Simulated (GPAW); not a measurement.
# Angle-resolved view of monolayer T-TaSe2, part 2 of 5

How far below the vacuum do the levels of monolayer T-TaSe2 lie, and where along the normal do they sit? The plain 1×1 cell leaves out the charge-density wave that the real sheet forms. Spin–orbit coupling is left out of the bands unless a step names it.

GPAW 26.7.0; DFT, PBEsol, PAW datasets of GPAW, plane waves, scalar-relativistic.

So far: Set-up; The crystal that the slab is cut from.

## (3) Relaxing the atoms

System of this step: TaSe2. The cell holds 3 atoms: 2 Se and 1 Ta. Cell: a = 3.493 Å, b = 3.493 Å, c = 18.270 Å, α = 90.0°, β = 90.0°, γ = 120.0°. It derives from TaSe2. How the cell was made: sheets cut from a layered crystal; 1 sheet. Regions: L1, 1 atom (1 Se); L2, 1 atom (1 Ta); L3, 1 atom (1 Se). Vacuum lies along c.

Levels and vacuum steps follow bond lengths, so the atoms are relaxed first.

The input, run.py:

```python
import json
import numpy as np
from ase import Atoms
from ase.parallel import paropen
from gpaw import GPAW, PW, FermiDirac, Mixer, MixerDif, setup_paths
from ase.constraints import FixAtoms
from ase.optimize import BFGS

setup_paths.insert(0, '.')
atoms = Atoms(['Se', 'Ta', 'Se'],
              cell=[[3.492971, 0.0, 0.0], [-1.746485, 3.025002, 0.0], [0.0, 0.0, 18.269615]],
              scaled_positions=[[0.666667, 0.333333, 0.589482], [0.0, 0.0, 0.50001], [0.333333, 0.666667, 0.410518]],
              pbc=(True, True, True),
              magmoms=[0.0, -0.6, 0.0])
params = dict(mode=PW(420),
              xc='PBEsol',
              kpts={'size': (12, 12, 1), 'gamma': True},
              occupations=FermiDirac(0.05),
              nbands=-8,
              maxiter=200,
              txt='gs.txt',
              mixer=MixerDif(0.05, 8, 80))
atoms.calc = calc = GPAW(**params)
opt = BFGS(atoms, trajectory='relax.traj', logfile='relax.log')
done = opt.run(fmax=0.03, steps=45)
atoms.get_potential_energy()
ef = calc.get_fermi_level()
nk, ns = len(calc.get_ibz_k_points()), calc.get_number_of_spins()
out = dict(free=atoms.get_potential_energy(force_consistent=True), ef=ef, nel=calc.get_number_of_electrons(), cell=atoms.cell[:], frac=atoms.get_scaled_positions(wrap=False),
           eig=[[calc.get_eigenvalues(k, s) for k in range(nk)] for s in range(ns)], forces=atoms.get_forces(apply_constraint=False), moments=atoms.get_magnetic_moments(), done=bool(done))
out['v'] = calc.get_electrostatic_potential().mean(axis=(0, 1))
with paropen('out.json', 'w') as f:
    json.dump(out, f, default=lambda a: a.tolist())
```

On the command line:

```sh
> gpaw-setup -f PBEsol Se > setup.log
> gpaw-setup -f PBEsol Ta > setup.log
> OMP_NUM_THREADS=1 mpirun -n 4 gpaw python run.py > run.log
```

Numbers of over 12 decimals in the logs are rounded to 6 here.

What it wrote:

```text
__  _  _
 | _ |_)|_||  |
 |__||  | ||/\| - 26.7.0

units:  Angstrom and eV
cores:  4
OpenMP: True

Versions:

Paths:

Git-hashes:

OMP_NUM_THREADS: 1

Environment variables:
  GPAW_CPUPY:          False
  GPAW_DEBUG:          False
  GPAW_MPI_BACKEND:    cgpaw
  GPAW_MPI_OPTIONS:    None
  GPAW_NO_C_EXTENSION: False
  GPAW_NO_GPU_MPI:     False
  GPAW_TRACE:          False
  GPAW_USE_GPUS:       False

Input parameters:
  mode=PW(ecut=420.0),
  kpts=MonkhorstPack(size=(12, 12, 1), gamma=True),
  maxiter=200,
  mixer=Pulay(name='pulay', nmaxold=8, beta=0.05, weight=80, sigma=0.015, g_ss=None),
  nbands=-8,
  occupations=Occupations(name='fermi-dirac', width=0.05, fixmagmom=False),
  xc=XC(name='PBEsol')

Diagonalizing LCAO Hamiltonian
Converting LCAO to pw mode

            Se

       Ta
         Se

Atoms  # Å, Bohr magnetons
|   | symbol |         x |        y |         z |    initial magnetic moments |
|---|--------|-----------|----------|-----------|-----------------------------|
| 0 |     Se |  1.746487 | 1.008333 | 10.769609 | ( 0.0000,  0.0000,  0.0000) |
| 1 |     Ta |  0.000000 | 0.000000 |  9.134990 | ( 0.0000,  0.0000, -0.6000) |
| 2 |     Se | -0.000001 | 2.016669 |  7.500006 | ( 0.0000,  0.0000,  0.0000) |

Unit cell  # Å
| periodic |         x |        y |         z |   lengths |     angles |
|----------|-----------|----------|-----------|-----------|------------|
|      yes |  3.492971 | 0.000000 |  0.000000 |  3.492971 |  90.000000 |
|      yes | -1.746485 | 3.025002 |  0.000000 |  3.492971 |  90.000000 |
|      yes |  0.000000 | 0.000000 | 18.269615 | 18.269615 | 119.999990 |

Number of symmetries: 1
Symmetry operations  # r_c * U_cc + t_c -> r_c
|   | kind |            matrix            |
|---|------|------------------------------|
| 0 |  E   |  1, 0, 0,  0, 1, 0,  0, 0, 1 |

BZ-sampling:
  Number of BZ points: 144
  Number of IBZ points: 74

  Monkhorst-Pack size: [12, 12, 1]
  Monkhorst-Pack shift: [0.041667, 0.041667, 0.0]

K-points  # in reciprocal-cell coordinates
|     |                                coordinates |     weight |
|-----|--------------------------------------------|------------|
|   0 | ( -0.00000000,  -0.00000000,   0.00000000) | 0.00694444 |
|   1 | ( -0.00000000,   0.08333333,   0.00000000) | 0.01388889 |
|   2 | ( -0.00000000,   0.16666667,   0.00000000) | 0.01388889 |
|   3 | ( -0.00000000,   0.25000000,   0.00000000) | 0.01388889 |
|   4 | ( -0.00000000,   0.33333333,   0.00000000) | 0.01388889 |
|   5 | ( -0.00000000,   0.41666667,   0.00000000) | 0.01388889 |
|   6 | ( -0.00000000,   0.50000000,   0.00000000) | 0.00694444 |
|   7 | (  0.08333333,  -0.41666667,   0.00000000) | 0.01388889 |
|   8 | (  0.08333333,  -0.33333333,   0.00000000) | 0.01388889 |
|   9 | (  0.08333333,  -0.25000000,   0.00000000) | 0.01388889 |
| ... |                                            |            |
|  73 | (  0.50000000,   0.50000000,   0.00000000) | 0.00694444 |

Plane wave coefficients: 3800
Cutoff: 420.0 eV

Spin-components: 2 (collinear spins)
Bands:           21
Projectors:      16
Spin-degeneracy: 1
Datatype:        complex128

  Storage: CPU
  Wave functions: 187_126_464 bytes (46_781_616 per core)
  Projectors: 102_474_016 bytes (25_618_504 per core)

Parallelization:
  kpt:    4
  domain: 1
  band:   1

Density:
  Valence electrons: 25.0
  Components: 2
  Grid points: [18 18 90]
  Charge: 0.0  # |e|

Potential:
  Grid points: [18 18 90]

species:
  Se:
    name:    Selenium
    Z:       34.0
    valence: 6
    core:    28
    charge:  0.0  # [|e|]
    compensation charges:
      type: gauss
      rc: 0.27  # [Å]
      lmax: 2
    cutoffs:
      filter: 1.77  # [Å]
      core: 2.67  # [Å]
    projectors
    | kind |    occ | energy [eV] | rcut [Å] |
    |------|--------|-------------|----------|
    |   4s |  2.000 |     -17.281 |    0.847 |
    |   4p |  4.000 |      -6.511 |    1.005 |
    |    s |        |       9.930 |    0.847 |
    |    p |        |      20.700 |    1.005 |
    |    d |        |       0.000 |    0.847 |

    Using partial waves for Se as LCAO basis

  Ta:
    name:    Tantalum
    Z:       73.0
    valence: 13
    core:    60
    charge:  0.0  # [|e|]
    compensation charges:
      type: gauss
      rc: 0.42  # [Å]
      lmax: 2
    cutoffs:
      filter: 2.36  # [Å]
      core: 3.45  # [Å]
    projectors
    | kind |    occ | energy [eV] | rcut [Å] |
    |------|--------|-------------|----------|
    |   5s |  2.000 |     -72.818 |    1.365 |
    |   6s |  2.000 |      -5.457 |    1.365 |
    |   5p |  6.000 |     -39.444 |    1.349 |
    |   6p |  0.000 |      -1.369 |    1.349 |
    |   5d |  3.000 |      -3.632 |    1.307 |
    |    d |        |      23.579 |    1.307 |

    Using partial waves for Ta as LCAO basis

Reference energy: -556162.803519  # eV

eigensolver:
  PPCG
  Converge bands: occupied
  niter=2

density mixing:
  Pulay-Mixer
  Linear mixing parameters: 0.05
  Old densities: 8
  Fourier metric: weight=80, sigma=0.015

occupation numbers:
  Fermi-Dirac:
    width: 0.0500  # eV

poisson solver:
  ecut: 3360.0  # eV

xc functional:
  name: PBEsol with 2 nearest neighbor stencil

Initialization done in: 2.100 s

convergence criteria:
- Maximum [total energy] change in last 3 cyles: 0.0005 eV / valence electron
- Maximum integral of absolute [dens]ity change: 0.0001 electrons / valence electron
- Maximum integral of absolute [eigenst]ate change: 4e-08 eV^2 / valence electron
maximum number of iterations: 200

SCF iterations
|iter     |     time |      energy | eigst |  dens |  magmom |
|---------|----------|-------------|-------|-------|---------|
|iter:   1|       0s |  -20.894269 | -0.00 |       |  -0.5990|
|iter:   2|       5s |  -20.840434 | -1.68 | -1.08 |  -0.5776|
|iter:   3|      11s |  -20.641804 | -1.71 | -1.12 |  -0.4558|
|iter:   4|      16s |  -20.625777 | -2.81 | -1.32 |  -0.4229|
|iter:   5|      22s |  -20.608228 | -2.19 | -1.37 |  -0.2858|
|iter:   6|      28s |  -20.624056 | -2.39 | -1.65 |  -0.1684|
|iter:   7|      33s |  -20.608645 | -2.55 | -1.77 |  -0.1337|
|iter:   8|      39s |  -20.609217 | -4.14 | -2.20 |  -0.0997|
|iter:   9|      45s |  -20.608943c| -3.80 | -2.30 |  -0.0784|
|iter:  10|      50s |  -20.609025c| -5.16 | -2.52 |  -0.0723|
|iter:  11|      56s |  -20.609197c| -5.64 | -2.59 |  -0.0622|
|iter:  12|      61s |  -20.609567c| -5.19 | -2.68 |  -0.0341|
|iter:  13|      67s |  -20.609700c| -5.45 | -2.96 |  -0.0179|
|iter:  14|      73s |  -20.609756c| -5.39 | -3.18 |  -0.0019|
|iter:  15|      78s |  -20.609756c| -6.73 | -3.85 |  -0.0016|
[...]
Local magnetic moments
|        x |        y |         z |
|----------|----------|-----------|
| 0.000000 | 0.000000 |  0.000006 |  # Se   0
| 0.000000 | 0.000000 | -0.000069 |  # Ta   1
| 0.000000 | 0.000000 |  0.000006 |  # Se   2

Fermi level: -0.435
Eigenvalues  # (at kpt = [-0.000, -0.000, 0.000])
| band index |      eig [eV] | occ [0-1] |      eig [eV] | occ [0-1] |
|------------|---------------|-----------|---------------|-----------|
[...]
|        ... |               |           |               |           |
[...]
No gap
No difference between direct/indirect transitions

Forces  # eV/Ang
|        x |        y |        z |
|----------|----------|----------|
| -0.00001 |  0.00000 | -0.04069 |  # Se   0
[...]
Force computation time: 0.282  # s

            Se

       Ta
         Se

Atoms  # Å, Bohr magnetons
|   | symbol |        x |         y |         z |    initial magnetic moments |
|---|--------|----------|-----------|-----------|-----------------------------|
| 0 |     Se | 1.746485 |  1.008334 | 10.759022 | ( 0.0000,  0.0000,  0.0000) |
| 1 |     Ta | 0.000000 | -0.000000 |  9.134775 | ( 0.0000,  0.0000, -0.0001) |
| 2 |     Se | 0.000001 |  2.016668 |  7.511014 | ( 0.0000,  0.0000,  0.0000) |

Unit cell  # Å
| periodic |         x |        y |         z |   lengths |     angles |
|----------|-----------|----------|-----------|-----------|------------|
|      yes |  3.492971 | 0.000000 |  0.000000 |  3.492971 |  90.000000 |
|      yes | -1.746485 | 3.025002 |  0.000000 |  3.492971 |  90.000000 |
|      yes |  0.000000 | 0.000000 | 18.269615 | 18.269615 | 119.999990 |

Initialization done in: 0.883 s

convergence criteria:
- Maximum [total energy] change in last 3 cyles: 0.0005 eV / valence electron
- Maximum integral of absolute [dens]ity change: 0.0001 electrons / valence electron
- Maximum integral of absolute [eigenst]ate change: 4e-08 eV^2 / valence electron
maximum number of iterations: 200

SCF iterations
|iter     |     time |      energy | eigst |  dens |  magmom |
|---------|----------|-------------|-------|-------|---------|
|iter:   1|     172s |  -20.613251c| -3.48 |       |  -0.0000|
[...]
|iter:   8|     211s |  -20.609937c| -6.53 | -3.71 |  -0.0000|
|iter:   9|     217s |  -20.609935c| -6.79 | -3.88 |  -0.0000|
|iter:  10|     219s |  -20.609935c| -7.54c| -4.51c|  -0.0000|

Converged in 10 steps
SCF loop duration: 52.367 s (5.237 s/step)
Energy contributions relative to reference atoms: (reference = -556162.803519)

Energy contributions:
  Kinetic:          21.188799
  Coulomb:         -22.513978
  Zero:             -0.376688
  External:          0.000000
  Xc:              -18.901935
  Entropy:          -0.012265
  Spinorbit:         0.000000
  ----------------------------
  Free energy:     -20.616067
  Extrapolated:    -20.609935

dipole moment: (-18.824698, 10.868421, -0.000149)  # |e|*Ang

Total magnetic moment: (0.000000, 0.000000, -0.000010)

Local magnetic moments
|        x |        y |         z |
|----------|----------|-----------|
[...]
Fermi level: -0.432
Eigenvalues  # (at kpt = [-0.000, -0.000, 0.000])
| band index |      eig [eV] | occ [0-1] |      eig [eV] | occ [0-1] |
|------------|---------------|-----------|---------------|-----------|
[...]
|        ... |               |           |               |           |
[...]
No gap
No difference between direct/indirect transitions

Forces  # eV/Ang
|        x |        y |        z |
|----------|----------|----------|
[...]
|  0.00000 | -0.00000 |  0.00514 |  # Ta   1
| -0.00000 |  0.00000 | -0.07177 |  # Se   2

Force computation time: 0.285  # s

            Se

       Ta
         Se

Atoms  # Å, Bohr magnetons
|   | symbol |         x |        y |         z |    initial magnetic moments |
|---|--------|-----------|----------|-----------|-----------------------------|
| 0 |     Se |  1.746486 | 1.008334 | 10.763568 | ( 0.0000,  0.0000,  0.0000) |
| 1 |     Ta | -0.000000 | 0.000000 |  9.134869 | ( 0.0000,  0.0000, -0.0000) |
| 2 |     Se | -0.000000 | 2.016668 |  7.506286 | ( 0.0000,  0.0000,  0.0000) |

Unit cell  # Å
| periodic |         x |        y |         z |   lengths |     angles |
|----------|-----------|----------|-----------|-----------|------------|
|      yes |  3.492971 | 0.000000 |  0.000000 |  3.492971 |  90.000000 |
|      yes | -1.746485 | 3.025002 |  0.000000 |  3.492971 |  90.000000 |
|      yes |  0.000000 | 0.000000 | 18.269615 | 18.269615 | 119.999990 |

Initialization done in: 0.887 s

convergence criteria:
- Maximum [total energy] change in last 3 cyles: 0.0005 eV / valence electron
- Maximum integral of absolute [dens]ity change: 0.0001 electrons / valence electron
- Maximum integral of absolute [eigenst]ate change: 4e-08 eV^2 / valence electron
maximum number of iterations: 200

SCF iterations
|iter     |     time |      energy | eigst |  dens |  magmom |
|---------|----------|-------------|-------|-------|---------|
|iter:   1|     226s |  -20.611620c| -3.87 |       |  -0.0000|
|iter:   2|     231s |  -20.611213c| -5.55 | -2.75 |  -0.0000|
|iter:   3|     237s |  -20.610633c| -4.64 | -2.87 |  -0.0000|
|iter:   4|     242s |  -20.610312c| -4.85 | -3.10 |  -0.0000|
|iter:   5|     248s |  -20.610292c| -6.00 | -3.56 |  -0.0000|
|iter:   6|     254s |  -20.610273c| -6.43 | -3.47 |  -0.0000|
|iter:   7|     259s |  -20.610260c| -6.29 | -3.68 |  -0.0000|
|iter:   8|     265s |  -20.610260c| -7.59c| -4.00 |  -0.0000|
|iter:   9|     270s |  -20.610260c| -7.33 | -4.07c|  -0.0000|
|iter:  10|     273s |  -20.610260c| -8.17c| -4.74c|  -0.0000|

Converged in 10 steps
SCF loop duration: 52.274 s (5.227 s/step)
Energy contributions relative to reference atoms: (reference = -556162.803519)

Energy contributions:
  Kinetic:          20.456081
  Coulomb:         -21.888698
  Zero:             -0.376391
  External:          0.000000
  Xc:              -18.795078
  Entropy:          -0.012346
  Spinorbit:         0.000000
  ----------------------------
  Free energy:     -20.616434
  Extrapolated:    -20.610260

dipole moment: (18.825291, -10.868727, 0.000269)  # |e|*Ang

Total magnetic moment: (0.000000, 0.000000, -0.000001)

Local magnetic moments
|        x |        y |         z |
|----------|----------|-----------|
| 0.000000 | 0.000000 |  0.000000 |  # Se   0
| 0.000000 | 0.000000 | -0.000001 |  # Ta   1
| 0.000000 | 0.000000 |  0.000000 |  # Se   2

Fermi level: -0.434
Eigenvalues  # (at kpt = [-0.000, -0.000, 0.000])
| band index |      eig [eV] | occ [0-1] |      eig [eV] | occ [0-1] |
|------------|---------------|-----------|---------------|-----------|
[...]
|        ... |               |           |               |           |
[...]
|         13 |        -0.320 |     0.094 |        -0.320 |     0.094 |
|         14 |        -0.235 |     0.019 |        -0.235 |     0.019 |
|         15 |         3.420 |     0.000 |         3.420 |     0.000 |
|         16 |         3.584 |     0.000 |         3.584 |     0.000 |
|         17 |         3.584 |     0.000 |         3.584 |     0.000 |
|         18 |         4.062 |     0.000 |         4.062 |     0.000 |
|         19 |         4.365 |     0.000 |         4.365 |     0.000 |
|         20 |         4.812 |     0.000 |         4.812 |     0.000 |

No gap
No difference between direct/indirect transitions

Forces  # eV/Ang
|        x |        y |        z |
|----------|----------|----------|
| -0.00000 |  0.00000 |  0.00888 |  # Se   0
|  0.00000 | -0.00000 |  0.00132 |  # Ta   1
|  0.00000 | -0.00000 | -0.01014 |  # Se   2

Force computation time: 0.284  # s

timing:  # [seconds]
  Total:  281.328  # ━━━━━━━━━━━━━━━━━━━━━━━━━━━━━━━━━━━━━━━━━━━━━━━━━━━━━━━━
  Init:     1.661  # ╸
  SCF:    273.851  # ━━━━━━━━━━━━━━━━━━━━━━━━━━━━━━━━━━━━━━━━━━━━━━━━━━━━━━╸
  Forces:   1.420  # ╸
  Move:     3.540  # ╸

Max RSS: 287.770  # MiB
```

Wall time 4.7 min (4 MPI ranks of Arm Neoverse V1, shared host).

Step by step:

| step | energy less that of the first step (eV) | largest force (eV/Å) |
| --- | --- | --- |
| 1 | 0.0000 | 0.0809 |
| 2 | -0.0002 | 0.0546 |
| 3 | -0.0004 | 0.0407 |
| 4 | -0.0002 | 0.0718 |
| 5 | -0.0005 | 0.0101 |

Final coordinates:

```cif
data_structure
_symmetry_space_group_name_H-M 'P 1'
_symmetry_Int_Tables_number 1
_cell_length_a 3.4930
_cell_length_b 3.4930
_cell_length_c 18.2696
_cell_angle_alpha 90.000
_cell_angle_beta 90.000
_cell_angle_gamma 120.000
_cell_volume 193.04
loop_
_atom_site_label
_atom_site_type_symbol
_atom_site_fract_x
_atom_site_fract_y
_atom_site_fract_z
_atom_site_occupancy
Se1 Se 0.66667 0.33333 0.58915 1
Ta2 Ta 0.00000 0.00000 0.50000 1
Se3 Se 0.33333 0.66667 0.41086 1
```

This step gave:

* free energy: -20.62 eV
* Fermi energy: -0.4335 eV
* work function, upper face: 4.717 eV
* work function, lower face: 4.717 eV

From the first step to the last the energy fell by 0.001 eV, and the largest move was 0.006 Å (Se3).

(Continued in part 3 of 5.)

[Logs are printed without paths, hosts, clocks, repeated set-up lines and the standing remarks that a program may print on its own settings, such as how far it seeks lower states.]

[Hosts, paths, dates, database ids (printed as entryN), source tags and the programs' standing remarks are cut or masked in the printed files.]

[Maps of the electrostatic potential energy from the unnamed code leave out the sawtooth potential of an applied field or a dipole correction, so their vacuum need not be flat; work functions include it.]
